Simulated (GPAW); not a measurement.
## Na: plasmons and their dispersion

Aim: the loss function of Na against energy and momentum transfer, as electron energy-loss or inelastic X-ray scattering sees it. The cell comes from an older database entry, whose edges can differ from later determinations, mostly by under a per cent.

Program: GPAW 26.7.0. Level of theory: DFT, PBE, plane-wave PAW (GPAW data sets), scalar-relativistic, RPA, finite momentum transfer. Results are calculated unless marked as measured.

The database entry behind the starting cell differs from later determinations by our own check (0.1 to 0.3 % short, probably kX units), so it need not match the best structure at ambient conditions.

**1. The structure**

Symmetry: Im-3m, No. 229, cubic system. Conventional cell: a = 4.282 Å, b = 4.282 Å, c = 4.282 Å, α = 90.00°, β = 90.00°, γ = 90.00°. Na has 8 Na at 3.71 Å nearest.

As a file:

```
Na
1.0
    -2.14100    2.14100    2.14100
     2.14100   -2.14100    2.14100
     2.14100    2.14100   -2.14100
Na
1
Direct
  0.00000 0.00000 0.00000
```

**2. Bands for the response**

The response needs many more empty bands than the density does.

This step: DFT, PBE, plane-wave PAW (GPAW data sets), scalar-relativistic, bands at fixed density (GPAW 26.7.0).

nscf.py reads:

```python
from ase.dft.bandgap import bandgap
from gpaw import GPAW, FermiDirac

calc = GPAW('gs.gpw').fixed_density(kpts={'size': (14, 14, 14), 'gamma': True}, nbands=41, convergence={'bands': 35},
                                    occupations=FermiDirac(0.05), txt='nscf.txt')
print('gap (eV)', bandgap(calc, output=None)[0])
print('direct gap (eV)', bandgap(calc, direct=True, output=None)[0])
print('top band over the Fermi level (eV)', min(calc.get_eigenvalues(kpt=k)[34] for k in range(len(calc.get_ibz_k_points()))) - calc.get_fermi_level())
calc.write('full.gpw', mode='all')
```

Command:

```bash
> OMP_NUM_THREADS=1 python nscf.py
```

Numbers of over 12 decimals in the logs are rounded to 6 here.

Log:

```text
Diagonalizing LCAO Hamiltonian
Converting LCAO to pw mode
convergence criteria:
- Maximum integral of absolute [eigenst]ate change: 4e-08 eV^2 / valence electron
maximum number of iterations: 150

SCF iterations
|iter     |      energy | eigst |  dens |
|iter:   1||             | +4.07 |       |
|iter:   2||             | +2.65 |       |
|iter:   3||             | +1.45 |       |
[...]
|iter:  17||             | -6.35 |       |
|iter:  18||             | -6.67 |       |
|iter:  19||             | -7.41c|       |
SCF steps: 19
  __  _  _
 | _ |_)|_||  |
 |__||  | ||/\| - 26.7.0

Versions:
  Python: 3.12.14
  ASE:    3.29.0
  Numpy:  2.5.5
  Scipy:  1.18.1
  Libxc:  7.0.0

Input parameters:
  mode=PW(ecut=500.0),
  convergence={'bands': 35},
  gpts=array([20, 20, 20]),
  kpts=MonkhorstPack(size=(14, 14, 14), gamma=True),
  maxiter=150,
  nbands=41,
  occupations=Occupations(name='fermi-dirac', width=0.05, fixmagmom=False),
  parallel={},
  xc=XC(name='PBE')

--- standard output ---
gap (eV) 0.0
direct gap (eV) 0.0
top band over the Fermi level (eV) 37.747279
```

Wall time 76 s (1 thread of Arm Neoverse V2, shared host); peak memory 0.21 GiB.

**3. Loss at finite momentum**

The inverse dielectric function at finite momentum is what electrons and inelastic X-rays measure.

This step: DFT, PBE, plane-wave PAW (GPAW data sets), scalar-relativistic, RPA, finite momentum transfer (GPAW 26.7.0).

eels.py reads:

```python
import numpy as np
from gpaw.response.df import DielectricFunction

df = DielectricFunction('full.gpw', frequencies={'type': 'nonlinear', 'domega0': 0.03, 'omega2': 8},
                        ecut=50,
                        eta=0.15,
                        nbands=35,
                        txt='df.txt')
for i, q_c in enumerate([[0.0714285714, 0.0000000000, 0.0000000000], [0.1428571429, 0.0000000000, 0.0000000000], [0.2142857143, 0.0000000000, 0.0000000000], [0.2857142857, 0.0000000000, 0.0000000000], [0.3571428571, 0.0000000000, 0.0000000000], [0.4285714286, 0.0000000000, 0.0000000000]]):
    df.get_eels_spectrum(xc='RPA', q_c=np.array(q_c), filename=f'eels_{i}.csv')
```

Command:

```bash
> OMP_NUM_THREADS=1 python eels.py
```

Log:

```text
Using integrator: PointIntegrator
NonLinearFrequencyDescriptor(from 0.000 to 73.623 eV, 511 points)
Nonperiodic BCs:  [False False False]
Using integrator: PointIntegrator
NonLinearFrequencyDescriptor(from 0.000 to 73.623 eV, 511 points)
Nonperiodic BCs:  [False False False]
Using integrator: PointIntegrator

Calculating chi0 body with:
    Ground state adapter containing:
    Number of spins: 1
    Number of kpoints: 2744
    Number of irreducible kpoints: 104
    Number of completely occupied states: 3
    Number of partially occupied states: 4

    Linear response parametrization:
    q_c: [0.0714285714, 0.0, 0.0]
    Number of frequency points: 511
    Planewave cutoff: 50.0
    Number of bands: 35
    Number of planewaves: 33
    Broadening (eta): 0.15

Integrating chi0 body.

Symmetries of q_c:
    Direct symmetries (Uq -> q): 4
    Indirect symmetries (TUq -> q): 0
In total 4 allowed symmetries.

791 groups of equivalent kpoints. 71.173469% reduction.

Integral kind: spectral function
```

Elapsed: 84 s, on 1 thread; peak memory 0.19 GiB.

This step gave:

```
centre of weight of the strongest loss peak in the window : 5.735 eV
```

The loss function −Im 1/ε(q,E) has structure finer than the step of the table below, so its rows give means over 1 eV, whole bins alone (the curve runs from 0 to 36 eV). Peaks (eV: height): q = 0.15 Å⁻¹ 5.7: 13.4; q = 0.30 Å⁻¹ 5.9: 12.8; q = 0.44 Å⁻¹ 6.2: 11.6; q = 0.59 Å⁻¹ 6.7: 9.74; q = 0.74 Å⁻¹ 7.4: 7.14.

The momentum lies along (0.00, 0.71, 0.71); sum at mesh points, not converged in k. The loss function −Im 1/ε(q,E) by energy loss; means over each step:

| energy loss (eV) | q = 0.15 Å⁻¹ | q = 0.30 Å⁻¹ | q = 0.44 Å⁻¹ | q = 0.59 Å⁻¹ | q = 0.74 Å⁻¹ | q = 0.89 Å⁻¹ |
| --- | --- | --- | --- | --- | --- | --- |
| 1 | 0.0125 | 0.0308 | 0.0452 | 0.0540 | 0.0573 | 0.0574 |
| 2 | 0.0252 | 0.0426 | 0.0772 | 0.104 | 0.116 | 0.119 |
| 3 | 0.0577 | 0.0529 | 0.120 | 0.187 | 0.187 | 0.194 |
| 4 | 0.172 | 0.139 | 0.112 | 0.238 | 0.333 | 0.347 |
| 5 | 1.46 | 0.833 | 0.404 | 0.266 | 0.407 | 0.397 |
| 6 | 5.91 | 6.14 | 5.47 | 1.52 | 0.599 | 0.571 |
| 7 | 0.414 | 0.574 | 1.20 | 4.46 | 2.94 | 0.865 |
| 8 | 0.126 | 0.145 | 0.192 | 0.346 | 1.93 | 1.94 |
| 9 | 0.0646 | 0.0684 | 0.0800 | 0.113 | 0.222 | 1.63 |
| 10 | 0.0399 | 0.0418 | 0.0480 | 0.0592 | 0.0890 | 0.216 |
| 11 | 0.0278 | 0.0289 | 0.0315 | 0.0365 | 0.0484 | 0.0838 |
| 12 | 0.0213 | 0.0220 | 0.0235 | 0.0265 | 0.0324 | 0.0430 |
| 13 | 0.0166 | 0.0178 | 0.0187 | 0.0208 | 0.0224 | 0.0256 |
| 14 | 0.0137 | 0.0142 | 0.0150 | 0.0162 | 0.0195 | 0.0182 |
| 15 | 0.0131 | 0.0136 | 0.0150 | 0.0163 | 0.0135 | 0.0133 |
| 16 | 0.0161 | 0.0160 | 0.0155 | 0.0136 | 0.0102 | 0.0106 |
| 17 | 0.0139 | 0.0139 | 0.0130 | 0.00972 | 0.00897 | 0.00901 |
| 18 | 0.0112 | 0.0109 | 0.00898 | 0.00838 | 0.00806 | 0.00776 |
| 19 | 0.0106 | 0.00853 | 0.00749 | 0.00689 | 0.00724 | 0.00767 |
| 20 | 0.00877 | 0.00808 | 0.00691 | 0.00649 | 0.00623 | 0.00641 |
| 21 | 0.00658 | 0.00634 | 0.00612 | 0.00561 | 0.00532 | 0.00547 |
| 22 | 0.00500 | 0.00515 | 0.00495 | 0.00462 | 0.00480 | 0.00498 |
| 23 | 0.00555 | 0.00502 | 0.00427 | 0.00436 | 0.00452 | 0.00479 |
| 24 | 0.00618 | 0.00543 | 0.00508 | 0.00514 | 0.00523 | 0.00561 |
| 25 | 0.0215 | 0.0207 | 0.0202 | 0.0198 | 0.0194 | 0.0189 |
| 26 | 0.0308 | 0.0306 | 0.0307 | 0.0306 | 0.0300 | 0.0294 |
| 27 | 0.0386 | 0.0385 | 0.0384 | 0.0378 | 0.0368 | 0.0352 |
| 28 | 0.0395 | 0.0397 | 0.0395 | 0.0392 | 0.0384 | 0.0373 |
| 29 | 0.0432 | 0.0438 | 0.0436 | 0.0431 | 0.0422 | 0.0408 |
| 30 | 0.0432 | 0.0434 | 0.0436 | 0.0434 | 0.0426 | 0.0413 |
| 31 | 0.0436 | 0.0441 | 0.0439 | 0.0435 | 0.0426 | 0.0411 |
| 32 | 0.0470 | 0.0474 | 0.0473 | 0.0468 | 0.0457 | 0.0441 |
| 33 | 0.0493 | 0.0490 | 0.0489 | 0.0485 | 0.0474 | 0.0460 |
| 34 | 0.0462 | 0.0460 | 0.0456 | 0.0456 | 0.0449 | 0.0440 |
| 35 | 0.0481 | 0.0479 | 0.0475 | 0.0470 | 0.0464 | 0.0453 |

**4. Summary of results**

```
centre of weight of the strongest loss peak in the window (loss at finite momentum, q = 0.15 per Å) : 5.74 eV
```

At q = 0.15 Å⁻¹ the loss function has distinct maxima near 5.7 eV. Loss at finite momentum: the centre of weight of the main loss peak, taken over the points above half height, moves from 5.7 eV at q = 0.15 Å⁻¹ to 8.5 eV at 0.89 Å⁻¹. Heights and fine structure depend on the k-mesh and the broadening typed. The window ends at 36 eV, and stronger loss can lie above it. 

[Machine, clock and banner lines and Python warnings are left out of the logs.]

[Logs are printed without paths, hosts, clocks, repeated set-up lines and the standing remarks that a program may print on its own settings, such as how far it seeks lower states.]

[Hosts, paths, dates, database ids (printed as entryN), source tags and the programs' standing remarks are cut or masked in the printed files.]
